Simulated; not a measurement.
**MgO (Fm-3m): Sn_Mg, q = +1**

How does the lattice of MgO (Fm-3m) respond to Sn_Mg at charge +1, and which states lie at the filling edge? The model is a cell of 54 host atoms with 1 Mg taken out and 1 Sn put in.

Main program and level: unnamed code; plane-wave PAW DFT, r2SCAN; relaxation and single points of a defect supercell at fixed charge in a uniform background.

**1. Starting point**

The cell holds 54 atoms: 26 Mg, 27 O and 1 Sn. Its edges and angles: a = 8.925 Å, b = 8.925 Å, c = 8.925 Å, α = 60.0°, β = 60.0°, γ = 60.0°. It derives from MgO (space group Fm-3m). Nearest the centre at fractional (0.667, 0.667, 0.333): Sn51 at 0.00 Å, O28 at 2.10 Å, O44 at 2.10 Å, O32 at 2.10 Å, O34 at 2.10 Å, O46 at 2.10 Å, O50 at 2.10 Å, Mg9 at 2.98 Å. The cell carries charge +1.

The host's dielectric constants go in as inputs: 3.24 for the electrons alone, 10.37 with the ions, from a response run on this crystal (DFPT, PBEsol) at that run's own cell.

The cell's shortest repeat is 8.9 Å.

Spin is on, and the cell's moment is fixed at 1 μB.

**2. Relaxation, r2SCAN**

Each atom starts 0.05 Å or so off its site in a random direction: a symmetric start keeps its symmetry, and would miss off-centre moves and Jahn–Teller distortions. Forces are taken at one point at (¼, ¼, ¼). The cell holds 1 electron fewer than the neutral one, with a uniform background that keeps it neutral on the whole. The electron count is odd, so at least one spin is unpaired; this run locks the moment at 1 μB.

Input file qp1_M1.relax/input.yaml:

```yaml
crystal:
  lattice:
    - [0.0, 6.31124291, 6.31124291]
    - [6.31124291, 0.0, 6.31124291]
    - [6.31124291, 6.31124291, 0.0]
  atoms:
    - { symbol: Mg, position: [0.0, 0.0, 0.0] }
    - { symbol: O, position: [0.16666667, 0.16666667, 0.16666667] }
    - { symbol: Mg, position: [0.0, 0.0, 0.33333333] }
    - { symbol: O, position: [0.16666667, 0.16666667, 0.5] }
    - { symbol: Mg, position: [0.0, 0.0, 0.66666667] }
    - { symbol: O, position: [0.16666667, 0.16666667, 0.83333333] }
    - { symbol: Mg, position: [0.0, 0.33333333, 0.0] }
    - { symbol: O, position: [0.16666667, 0.5, 0.16666667] }
    - { symbol: Mg, position: [0.0, 0.33333333, 0.33333333] }
    - { symbol: O, position: [0.16666667, 0.5, 0.5] }
    - { symbol: Mg, position: [0.0, 0.33333333, 0.66666667] }
    - { symbol: O, position: [0.16666667, 0.5, 0.83333333] }
    - { symbol: Mg, position: [0.0, 0.66666667, 0.0] }
    - { symbol: O, position: [0.16666667, 0.83333333, 0.16666667] }
    - { symbol: Mg, position: [0.0, 0.66666667, 0.33333333] }
    - { symbol: O, position: [0.16666667, 0.83333333, 0.5] }
    - { symbol: Mg, position: [0.0, 0.66666667, 0.66666667] }
    - { symbol: O, position: [0.16666667, 0.83333333, 0.83333333] }
    - { symbol: Mg, position: [0.33333333, 0.0, 0.0] }
    - { symbol: O, position: [0.5, 0.16666667, 0.16666667] }
    - { symbol: Mg, position: [0.33333333, 0.0, 0.33333333] }
    - { symbol: O, position: [0.5, 0.16666667, 0.5] }
    - { symbol: Mg, position: [0.33333333, 0.0, 0.66666667] }
    - { symbol: O, position: [0.5, 0.16666667, 0.83333333] }
    - { symbol: Mg, position: [0.33333333, 0.33333333, 0.0] }
    - { symbol: O, position: [0.5, 0.5, 0.16666667] }
    - { symbol: Mg, position: [0.33333333, 0.33333333, 0.33333333] }
    - { symbol: O, position: [0.5, 0.5, 0.5] }
    - { symbol: Mg, position: [0.33333333, 0.33333333, 0.66666667] }
    - { symbol: O, position: [0.5, 0.5, 0.83333333] }
    - { symbol: Mg, position: [0.33333333, 0.66666667, 0.0] }
    - { symbol: O, position: [0.5, 0.83333333, 0.16666667] }
    - { symbol: Mg, position: [0.33333333, 0.66666667, 0.33333333] }
    - { symbol: O, position: [0.5, 0.83333333, 0.5] }
    - { symbol: Mg, position: [0.33333333, 0.66666667, 0.66666667] }
    - { symbol: O, position: [0.5, 0.83333333, 0.83333333] }
    - { symbol: Mg, position: [0.66666667, 0.0, 0.0] }
    - { symbol: O, position: [0.83333333, 0.16666667, 0.16666667] }
    - { symbol: Mg, position: [0.66666667, 0.0, 0.33333333] }
    - { symbol: O, position: [0.83333333, 0.16666667, 0.5] }
    - { symbol: Mg, position: [0.66666667, 0.0, 0.66666667] }
    - { symbol: O, position: [0.83333333, 0.16666667, 0.83333333] }
    - { symbol: Mg, position: [0.66666667, 0.33333333, 0.0] }
    - { symbol: O, position: [0.83333333, 0.5, 0.16666667] }
    - { symbol: Mg, position: [0.66666667, 0.33333333, 0.33333333] }
    - { symbol: O, position: [0.83333333, 0.5, 0.5] }
    - { symbol: Mg, position: [0.66666667, 0.33333333, 0.66666667] }
    - { symbol: O, position: [0.83333333, 0.5, 0.83333333] }
    - { symbol: Mg, position: [0.66666667, 0.66666667, 0.0] }
    - { symbol: O, position: [0.83333333, 0.83333333, 0.16666667] }
    - { symbol: Sn, position: [0.66666667, 0.66666667, 0.33333333] }
    - { symbol: O, position: [0.83333333, 0.83333333, 0.5] }
    - { symbol: Mg, position: [0.66666667, 0.66666667, 0.66666667] }
    - { symbol: O, position: [0.83333333, 0.83333333, 0.83333333] }
  host:
    repeats: [3, 3, 3]
    atoms:
      - { symbol: Mg, position: [0.0, 0.0, 0.0] }
      - { symbol: O, position: [0.5, 0.5, 0.5] }
total_charge: 1
basis:
  ecutwfc: 500
  xc_grid: 2
hamiltonian:
  xc: r2scan
  pseudopotentials: { kind: paw, paw: { folder: soft_1 } }
kpoints:
  mp_grid: { grid: [1, 1, 1], shift: [0.25, 0.25, 0.25] }
magnetization:
  spin_polarized: true
  initial_magnetization: 1
  spin_locking: { lock_magnetization: hard }
scf:
  occupations: { method: fixed }
  max_iter: 100
output:
  forces: true
  charged_corrections:
    epsilon: 3.24
    static_epsilon: 10.37
    defect_position: [0.666667, 0.666667, 0.333333]
relax:
  f_tol: 0.02
  max_steps: 80
  random_displacement: { amplitude: 0.05, seed: 3789 }
checkpoint:
  write: "../qp1_M1.relax.run"
  compress: false
  write_wavefunctions: true
  write_every: 100000
```

Started as:

```sh
$ dft run input.yaml --threads 4 --pin off --max-ram 7536MiB --backend cpu --events-out ev --progress --plain --runs-dir out
```

Numbers of over 12 decimals in the logs are rounded to 6 here.

What it wrote:

```text
[... repeated set-up lines and file paths are left out, and long positions are rounded to six places ...]
Warning: This run holds its total moment fixed (magnetization.spin_locking.lock_magnetization: hard) and mixes its density by anderson or broyden (scf.mixing.algorithm, typed or taken by auto). [...]
Engine: dft, aarch64-unknown-linux-gnu
Pseudopotentials: kind: paw
Pseudopotential: Mg, paw, valence charge 10, recommended cutoff 500 eV (meta_gga), soft_1/Mg.paw
Pseudopotential: O, paw, valence charge 6, recommended cutoff 500 eV (meta_gga), soft_1/O.paw
Pseudopotential: Sn, paw, valence charge 14, recommended cutoff 500 eV (meta_gga), soft_1/Sn.paw
Functional definition: r2SCAN
  parameter k0 = 0.174
  parameter k1 = 0.065
  parameter a1 = 4.9479
  exchange = r2scan_x(k0 = k0, k1 = k1, a1 = a1)
  correlation = r2scan_c
Crystal: 54 atoms, lattice volume = 502.776 Å³
Basis set: ecut = 500 eV, 12675 PW (Γ), exchange–correlation on 144×144×144 points (8 copies of the dense FFT grid, shifted against one another)
Bands: 272, of which v1, the nominal top of the filled ones, is band 218 counted from 1 (217 counted from 0)
Symmetry: 1 space group operations
k-points: 1
Non-local potential: Mg, projectors of the file, l = 0: 3, l = 1: 2, l = 2: 1
Non-local potential: O, projectors of the file, l = 0: 2, l = 1: 2, l = 2: 1
Non-local potential: Sn, projectors of the file, l = 0: 2, l = 1: 2, l = 2: 2, l = 3: 1
PAW form: soft (Blöchl's): semilocal exchange-correlation on the pseudo side does not see the compensation charge
PAW frozen core: Mg, regenerated for the run's functional (the file was generated under x = pbe(κ = 0.804, μ = 0.219515), c = pbe(β = 0.066725))
PAW frozen core: O, regenerated for the run's functional (the file was generated under x = pbe(κ = 0.804, μ = 0.219515), c = pbe(β = 0.066725))
PAW frozen core: Sn, regenerated for the run's functional (the file was generated under x = pbe(κ = 0.804, μ = 0.219515), c = pbe(β = 0.066725))
PAW one-centre angular grid: Mg, 302 points (default); XC on 224 Gauss nodes
PAW one-centre angular grid: O, 302 points (default); XC on 160 Gauss nodes
PAW one-centre angular grid: Sn, 590 points (default); XC on 160 Gauss nodes
Initial density: superposition of atomic densities (chi_scale 0.1, normalization cell, long waves kept (reshape's long-wave potential 0.08 eV rms))
Starting moments: Σ|m| = 1 μB on 54 of 54 sites
Initial wavefunctions: pseudopotential atomic-orbital guess
Functional: x = r2scan, c = r2scan; τ floored in thin density (d = 2e-4 eV/Å³)
SCF iter   1: F=—  HF=-71559.660925 eV  |F-HF|=—  |Δ(HF+E_count)|=         —  Δρ=4.44e-2 (↑4.02e-2 ↓4.44e-2)  dr2=2.30e1  dr2_τ=5.03e-1  dr2_m=3.55e-2  M=1.000 μB ∫|m|=1.004 μB  β_m=1.20  ethr=3.10e-3  ⟨swp⟩=5.0  Hψ=1570  notcnv=0  defer=100
preconditioner: auto → Resta (q_TF=auto, 2.663 Å⁻¹)  ε∞=3.0  [insulator: Δε(μ)=1.800 eV  Ē_g=17.675 eV  n_scr=168 (ndim 8)  ℏωp=25.0 eV  f_vac=0.000  ε∞_Penn≈3.0]
spin=Collinear: Resta preconditioning applied to the charge; magnetization (m = ρ↑ − ρ↓) channel mixes plain (no charge-response kernel on spin).
SCF iter   2: F=—  HF=-71564.161101 eV  |F-HF|=—  |Δ(HF+E_count)|=    4.50e0  Δρ=2.97e-2 (↑2.97e-2 ↓2.92e-2)  dr2=1.11e1  dr2_τ=8.53e-2  dr2_m=7.40e-3  M=1.000 μB ∫|m|=1.064 μB  β_m=1.20  ethr=3.10e-3  ⟨swp⟩=3.0  Hψ=1024  notcnv=0  defer=102  κ⁻¹=1.0e0(r=1)
SCF iter   3: F=—  HF=-71567.731992 eV  |F-HF|=—  |Δ(HF+E_count)|=    3.57e0  Δρ=1.05e-2 (↑9.62e-3 ↓1.05e-2)  dr2=1.29e0  dr2_τ=2.35e-2  dr2_m=5.16e-3  M=1.000 μB ∫|m|=1.126 μB  β_m=1.20  ethr=2.55e-3  ⟨swp⟩=3.0  Hψ=853  notcnv=0  defer=103  κ⁻¹=7.8e-2(r=2)
SCF iter   4: F=—  HF=-71568.799473 eV  |F-HF|=—  |Δ(HF+E_count)|=    1.07e0  Δρ=4.70e-3 (↑4.57e-3 ↓4.70e-3)  dr2=2.15e-1  dr2_τ=4.56e-3  dr2_m=1.14e-3  M=1.000 μB ∫|m|=1.110 μB  β_m=1.20  ethr=2.97e-4  ⟨swp⟩=3.0  Hψ=970  notcnv=0  defer=104  κ⁻¹=1.0e-2(r=3)
SCF iter   5: F=—  HF=-71568.938649 eV  |F-HF|=—  |Δ(HF+E_count)|=   1.39e-1  Δρ=2.04e-3 (↑2.04e-3 ↓1.72e-3)  dr2=3.58e-2  dr2_τ=5.62e-4  dr2_m=8.75e-4  M=1.000 μB ∫|m|=1.097 μB  β_m=1.20  ethr=4.94e-5  ⟨swp⟩=2.5  Hψ=884  notcnv=0  defer=105  κ⁻¹=2.5e-3(r=4)
SCF iter   6: F=—  HF=-71568.958114 eV  |F-HF|=—  |Δ(HF+E_count)|=   1.95e-2  Δρ=7.51e-4 (↑5.97e-4 ↓7.51e-4)  dr2=4.53e-3  dr2_τ=8.67e-5  dr2_m=1.27e-4  M=1.000 μB ∫|m|=1.100 μB  β_m=1.20  ethr=8.22e-6  ⟨swp⟩=2.0  Hψ=883  notcnv=0  defer=105  κ⁻¹=6.8e-4(r=5)
SCF iter   7: F=—  HF=-71568.964030 eV  |F-HF|=—  |Δ(HF+E_count)|=   5.92e-3  Δρ=3.19e-4 (↑3.19e-4 ↓3.19e-4)  dr2=6.75e-4  dr2_τ=2.60e-5  dr2_m=4.85e-6  M=1.000 μB ∫|m|=1.102 μB  β_m=1.20  ethr=1.04e-6  ⟨swp⟩=2.0  Hψ=773  notcnv=0  defer=105  κ⁻¹=5.0e-5(r=6)
SCF iter   8: F=—  HF=-71568.965770 eV  |F-HF|=—  |Δ(HF+E_count)|=   1.74e-3  Δρ=1.48e-4 (↑1.47e-4 ↓1.48e-4)  dr2=1.68e-4  dr2_τ=6.58e-6  dr2_m=7.82e-7  M=1.000 μB ∫|m|=1.101 μB  β_m=1.20  ethr=1.55e-7  ⟨swp⟩=2.0  Hψ=874  notcnv=0  defer=105  κ⁻¹=7.3e-6(r=7)
SCF iter   9: F=—  HF=-71568.966216 eV  |F-HF|=—  |Δ(HF+E_count)|=   4.46e-4  Δρ=4.16e-5 (↑4.16e-5 ↓3.49e-5)  dr2=1.43e-5  dr2_τ=3.56e-7  dr2_m=4.51e-7  M=1.000 μB ∫|m|=1.100 μB  β_m=1.20  ethr=3.85e-8  ⟨swp⟩=2.0  Hψ=877  notcnv=0  defer=105  κ⁻¹=1.4e-6(r=8)
SCF iter  10: F=-71568.966238 eV  HF=-71568.966234 eV  |F-HF|=3.61e-6  |Δ(HF+E_count)|=   1.81e-5  Δρ=2.16e-5 (↑2.10e-5 ↓2.16e-5)  dr2=4.11e-6  dr2_τ=9.26e-8  dr2_m=1.14e-8  M=1.000 μB ∫|m|=1.101 μB  ethr=2.30e-9  ⟨swp⟩=3.0  Hψ=1422  notcnv=0
SCF 1 converged in 10 iterations: F = -71568.966238 eV  dr2 = 4.11e-6
  greatest PAW one-centre occupation: 1.000 electrons in one spin orbital (limit 2), on the Mg atom at site 30 (counted from 0), in its partial waves of l = 0
relax step   1: F+E_penalty+E_count = -71568.96623804 eV  Δ(F+E_penalty+E_count) = +0.000e0 eV  max|allowed force component| = 1.867e0 eV/Å  Δτ_max = 0.0000 Å  (10 SCF iters, dr2 threshold 1.00e-5 eV, accepted)
[... the SCF cycles and remarks between the steps are left out from here to the last step ...]
relax step   2: F+E_penalty+E_count = -71570.32300555 eV  Δ(F+E_penalty+E_count) = -1.357e0 eV  max|allowed force component| = 6.540e-1 eV/Å  Δτ_max = 0.0824 Å  (7 SCF iters, dr2 threshold 1.00e-4 eV, accepted)
relax step   3: F+E_penalty+E_count = -71570.64558997 eV  Δ(F+E_penalty+E_count) = -3.226e-1 eV  max|allowed force component| = 2.296e-2 eV/Å  Δτ_max = 0.0583 Å  (8 SCF iters, dr2 threshold 2.67e-5 eV, accepted)
relax step   4: F+E_penalty+E_count = -71570.64559066 eV  Δ(F+E_penalty+E_count) = -6.928e-7 eV  max|allowed force component| = 2.235e-2 eV/Å  Δτ_max = 0.0000 Å  (5 SCF iters, accepted)
[...]
SCF iter   2: F=—  HF=-71570.645285 eV  |F-HF|=—  |Δ(HF+E_count)|=   1.03e-4  Δρ=1.40e-4 (↑1.40e-4 ↓1.38e-4)  dr2=1.78e-4  dr2_τ=4.61e-6  dr2_m=5.07e-8  M=1.000 μB ∫|m|=1.127 μB  β_m=1.20  ethr=7.60e-8  ⟨swp⟩=2.0  Hψ=807  notcnv=0  defer=105  κ⁻¹=1.0e0(r=1)
SCF iter   3: F=—  HF=-71570.645338 eV  |F-HF|=—  |Δ(HF+E_count)|=   5.33e-5  Δρ=7.26e-5 (↑7.05e-5 ↓7.26e-5)  dr2=4.96e-5  dr2_τ=1.29e-6  dr2_m=6.06e-8  M=1.000 μB ∫|m|=1.127 μB  β_m=1.20  ethr=4.08e-8  ⟨swp⟩=2.0  Hψ=455  notcnv=0  defer=100  κ⁻¹=3.8e-2(r=2)
SCF iter   4: F=—  HF=-71570.645935 eV  |F-HF|=—  |Δ(HF+E_count)|=   5.97e-4  Δρ=1.45e-5 (↑1.30e-5 ↓1.45e-5)  dr2=1.67e-6  dr2_τ=2.97e-8  dr2_m=1.94e-8  M=1.000 μB ∫|m|=1.127 μB  β_m=1.20  ethr=1.14e-8  ⟨swp⟩=2.0  Hψ=875  notcnv=0  defer=100  κ⁻¹=6.4e-4(r=3)
SCF iter   5: F=—  HF=-71570.645936 eV  |F-HF|=—  |Δ(HF+E_count)|=   9.53e-7  Δρ=9.40e-6 (↑9.40e-6 ↓8.07e-6)  dr2=6.05e-7  dr2_τ=1.35e-8  dr2_m=6.35e-9  M=1.000 μB ∫|m|=1.127 μB  β_m=1.20  ethr=3.84e-10  ⟨swp⟩=2.0  Hψ=611  notcnv=0  defer=100  κ⁻¹=3.5e-4(r=4)
SCF iter   6: F=—  HF=-71570.645936 eV  |F-HF|=—  |Δ(HF+E_count)|=   4.07e-7  Δρ=4.73e-6 (↑4.08e-6 ↓4.73e-6)  dr2=1.67e-7  dr2_τ=3.70e-9  dr2_m=1.12e-9  M=1.000 μB ∫|m|=1.127 μB  β_m=1.20  ethr=1.39e-10  ⟨swp⟩=2.0  Hψ=616  notcnv=0  defer=100  κ⁻¹=4.6e-5(r=5)
SCF iter   7: F=—  HF=-71570.645936 eV  |F-HF|=—  |Δ(HF+E_count)|=   9.17e-8  Δρ=1.28e-6 (↑1.28e-6 ↓1.03e-6)  dr2=1.43e-8  dr2_τ=4.78e-10  dr2_m=5.69e-10  M=1.000 μB ∫|m|=1.127 μB  β_m=1.20  ethr=2.30e-11  ⟨swp⟩=3.0  Hψ=1415  notcnv=0  κ⁻¹=1.4e-5(r=6)
SCF iter   8: F=-71570.645936 eV  HF=-71570.645936 eV  |F-HF|=5.94e-9  |Δ(HF+E_count)|=   1.28e-8  Δρ=5.84e-7 (↑5.84e-7 ↓5.44e-7)  dr2=2.24e-9  dr2_τ=4.47e-11  dr2_m=7.67e-12  M=1.000 μB ∫|m|=1.127 μB  ethr=3.28e-12  ⟨swp⟩=3.0  Hψ=1016  notcnv=0
SCF 6 converged in 8 iterations: F = -71570.645936 eV  dr2 = 2.24e-9
relax step   6: F+E_penalty+E_count = -71570.64593624 eV  Δ(F+E_penalty+E_count) = -3.456e-4 eV  max|allowed force component| = 8.752e-3 eV/Å  Δτ_max = 0.0032 Å  (8 SCF iters, accepted)
NSCF: frozen V_eff on 1 k-points
the band table was solved once a step of the walk had ended and its energy, with any forces and stress, was formed, with the checks that follow a solve (2281 applications of the Hamiltonian). They found nothing against the state; [...]
iter 1 solved again at ethr=1.00e-12 eV; its pass at ethr=3.10e-3 eV (dr2=2.25e-9 eV) is discarded
SCF iter   1: F=—  HF=-71570.645936 eV  |F-HF|=—  |Δ(HF+E_count)|=         —  Δρ=5.84e-7 (↑5.84e-7 ↓5.45e-7)  dr2=2.23e-9  dr2_τ=4.50e-11  dr2_m=7.54e-12  M=1.000 μB ∫|m|=1.127 μB  β_m=1.20  ethr=1.00e-12  ⟨swp⟩=2.0  Hψ=1806  notcnv=0
SCF iter   2: F=-71570.645936 eV  HF=-71570.645936 eV  |F-HF|=3.23e-9  |Δ(HF+E_count)|=   3.01e-9  Δρ=4.23e-7 (↑4.15e-7 ↓4.23e-7)  dr2=1.28e-9  dr2_τ=2.35e-11  dr2_m=3.11e-13  M=1.000 μB ∫|m|=1.127 μB  ethr=1.00e-12  ⟨swp⟩=2.0  Hψ=954  notcnv=0
SCF 7 converged in 2 iterations: F = -71570.645936 eV  dr2 = 1.28e-9
NSCF: frozen V_eff on 1 k-points
the band table was solved once a step of the walk had ended and its energy, with any forces and stress, was formed, with the checks that follow a solve (1586 applications of the Hamiltonian). They found nothing against the state; [...]
SCF converged after 2 iterations
Stability not checked: this state was not tested for a lower state beside it, because the mixer in use, unlike msr1, does not test its closes by its own steps (another_mixer; see scf.mixing.algorithm and scf.lower_state_search)
Magnetization: 1.0000 μB (218.0000 up, 217.0000 down)
Absolute magnetization: 1.1099 μB (∫|ρ↑−ρ↓|, with the PAW one-centre terms)
Spin contamination: 0.0017 ħ² per cell (⟨S²⟩ above its minimum at these occupations)
Per-site moments (μB) at R_I (Å): [(0.00353887, 0.849783), (0.00093893, 0.853204), (0.000196475, 0.867227), [... 51 left out ...]
Free energy (F): -71570.645936 eV
Harris-Foulkes:  -71570.645936 eV  (|F-HF|=3.23e-9)
Internal energy: -71570.645936 eV  (E = F + TS)
E sigma→0 (E₀):  -71570.645936 eV
Fermi energy:    11.885007 (↑ 11.885007, ↓ 8.036182) eV
--- Per-component energies (eV) ---
  E_band       = -8055.126220
  E_kinetic    = 6699.186296
  E_local      = -44790.211905  (includes V_loc(G=0)·N_el)
  E_nonlocal   = 6610.388598
  E_hartree    = 15059.027072
  E_xc         = -2748.470351
  E_vxc        = -3877.506199  (∫ρ·V_xc dr)
  E_paw        = -16761.036201  (= ΣΔE_a)
  E_vpaw       = -3062.203598  (= ΣTr[D̂ρ^β])
  E_aug_tail   = 0.007616  (compensation charges beyond the density's cutoff)
  E_vtau       = 247.158931  (kinetic-family band-sum trace: ∫τ·v_τ [+ j·A + Jᵃ·Aᵃ] dr)
  E_ewald      = -35638.728564
  E_core_change = -0.808499  (= ΣΔE_core)
  E_smearing   = -0.000000  (= −TS)
  E_closure    = -0.000000  (closes the sum)
  E_deformation_potential = 18.734977  (in the stress; not in F)
  Σ components = -71570.645936   (vs F -71570.645936, Δ=0.00e0)
--- Forces (eV/Å), atoms counted from 1 ---
  atom   1  Mg     0.00451451     0.00104135    -0.00733746
  atom   2  O     -0.00070237     0.00023766     0.00286610
  [... 25 atoms left out ...]
  atom  28  O      0.00038912     0.00080992    -0.00304236
  [... 3 atoms left out ...]
  atom  32  O     -0.00094546    -0.00490337     0.00012545
  [... 1 atom left out ...]
  atom  34  O      0.00669542    -0.00065090     0.00103754
  atom  35  Mg    -0.00601973    -0.00006745     0.00177222
  [... 8 atoms left out ...]
  atom  44  O     -0.00333395     0.00078019    -0.00011980
  [... 1 atom left out ...]
  atom  46  O     -0.00081904     0.00383066     0.00041777
  atom  47  Mg    -0.00061542    -0.00415973     0.00376640
  [... 2 atoms left out ...]
  atom  50  O     -0.00160684    -0.00004411     0.00489529
  atom  51  Sn    -0.00245812     0.00136636     0.00023918
  [... 1 atom left out ...]
  atom  53  Mg    -0.00546340    -0.00072390     0.00202104
  [... 1 atom left out ...]
  max |Σ_I F_I| component: 1.43e-2 eV/Å
--- Charged-cell corrections in eV (Makov–Payne, q = +1.000 e, ε = 10.370) ---
  F (periodic)     = -71570.645936  (uncorrected; the corrections below are reported, never added to it)
  E_corr1          = +0.252188  (monopole, q²α_M/2εL)
  F Makov-Payne    = -71570.393748  (F + E_corr1; no measured alignment; for a localised charge, not one spread in a band: unchecked)
  no potential alignment in this run, which stands beside a crystal: run the host's input off dft write-host-input, and read the two finished runs by dft place-levels (neither reads a slab, a wire or a sheet, whose cell leaves a vacuum)
--- Band table (eV) ---
  k-point 0 ↑: bands = ["-66.8272", "-66.8254", "-66.8252", "-66.8246", [... 264 left out ...] "21.5471", "21.6909", "21.7081", "21.7656"]
  k-point 0 ↓: bands = ["-66.8271", "-66.8252", "-66.8251", "-66.8245", [... 264 left out ...] "21.5712", "21.7335", "21.7347", "21.7983"]
--- Relaxed structure (6 steps of the walk, 5 accepted, 0 SCFs on fresh bases) ---
  F+E_penalty+E_count = -71570.64593624 eV   max|allowed force component| = 8.752e-3 eV/Å
  atoms:
    - { symbol: Mg, position: [0.003189, 0.001812, -0.002724] }
    - { symbol: O, position: [0.167625, 0.166303, 0.165701] }
    [... 25 atoms left out ...]
    - { symbol: O, position: [0.495276, 0.493978, 0.504947] }
    [... 3 atoms left out ...]
    - { symbol: O, position: [0.495289, 0.838449, 0.160504] }
    [... 1 atom left out ...]
    - { symbol: O, position: [0.495526, 0.838637, 0.505167] }
    - { symbol: Mg, position: [0.328158, 0.666333, 0.672309] }
    [... 8 atoms left out ...]
    - { symbol: O, position: [0.839737, 0.494007, 0.160493] }
    [... 1 atom left out ...]
    - { symbol: O, position: [0.839949, 0.494222, 0.505162] }
    - { symbol: Mg, position: [0.667643, 0.326851, 0.672277] }
    [... 2 atoms left out ...]
    - { symbol: O, position: [0.839935, 0.838651, 0.160753] }
    - { symbol: Sn, position: [0.667589, 0.666333, 0.332851] }
    [... 1 atom left out ...]
    - { symbol: Mg, position: [0.667658, 0.666398, 0.672287] }
    [... 1 atom left out ...]
```

Elapsed: 3 min, on 4 threads of Arm Neoverse V1, shared host; peak memory 2.5 GiB; 12 min of CPU time.

Step by step:

```csv
step,energy less that of the first step (eV),largest force component (eV/Å)
1,0.0000,1.8675
2,-1.3568,0.6540
3,-1.6794,0.0230
4,-1.6794,0.0223
5,-1.6792,0.0228
6,-1.6797,0.0088
```

Relaxation step 5 was tried and not accepted.

The atoms that moved most (Å, from the sites as typed, ahead of the random displacement, the mean shift of all atoms taken out):

| atom | dx | dy | dz | length |
| --- | --- | --- | --- | --- |
| O28 | -0.001 | -0.002 | -0.072 | 0.072 |
| O32 | -0.001 | -0.072 | -0.001 | 0.072 |
| O34 | 0.071 | 0.001 | 0.001 | 0.072 |
| O46 | 0.002 | 0.071 | 0.001 | 0.071 |
| O44 | -0.071 | -0.001 | -0.001 | 0.071 |
| O50 | 0.002 | 0.001 | 0.071 | 0.071 |
| Mg33 | -0.001 | -0.039 | -0.039 | 0.055 |
| Mg39 | 0.039 | 0.001 | 0.039 | 0.055 |

The largest force component ends at 0.0088 eV/Å, within the tolerance of 0.02 eV/Å. The energy fell by 1.68 eV, counted from the randomly displaced start.

Neighbours of Sn51 at the end:

| atom | distance (Å) |
| --- | --- |
| O34 | 2.175 |
| O32 | 2.175 |
| O50 | 2.175 |
| O28 | 2.175 |
| O46 | 2.175 |
| O44 | 2.175 |
| Mg21 | 3.030 |
| Mg35 | 3.030 |
| Mg47 | 3.030 |
| Mg37 | 3.030 |
| Mg13 | 3.030 |
| Mg9 | 3.030 |
| Mg45 | 3.030 |
| Mg33 | 3.030 |
| Mg49 | 3.030 |
| Mg53 | 3.030 |

(Part 1 of 2 ends here.)

[Logs are printed without paths, hosts, clocks, repeated set-up lines and the standing remarks that a program may print on its own settings, such as how far it seeks lower states.]

[Hosts, paths, dates, database ids (printed as entryN), source tags and the programs' standing remarks are cut or masked in the printed files.]

[A defect's name tells the site on which it was built; relaxed atoms can leave that site.]

[For some hosts the program warned that the k-mesh of the response run may be too coarse for force constants and the static dielectric constant; such warnings are not shown here.]
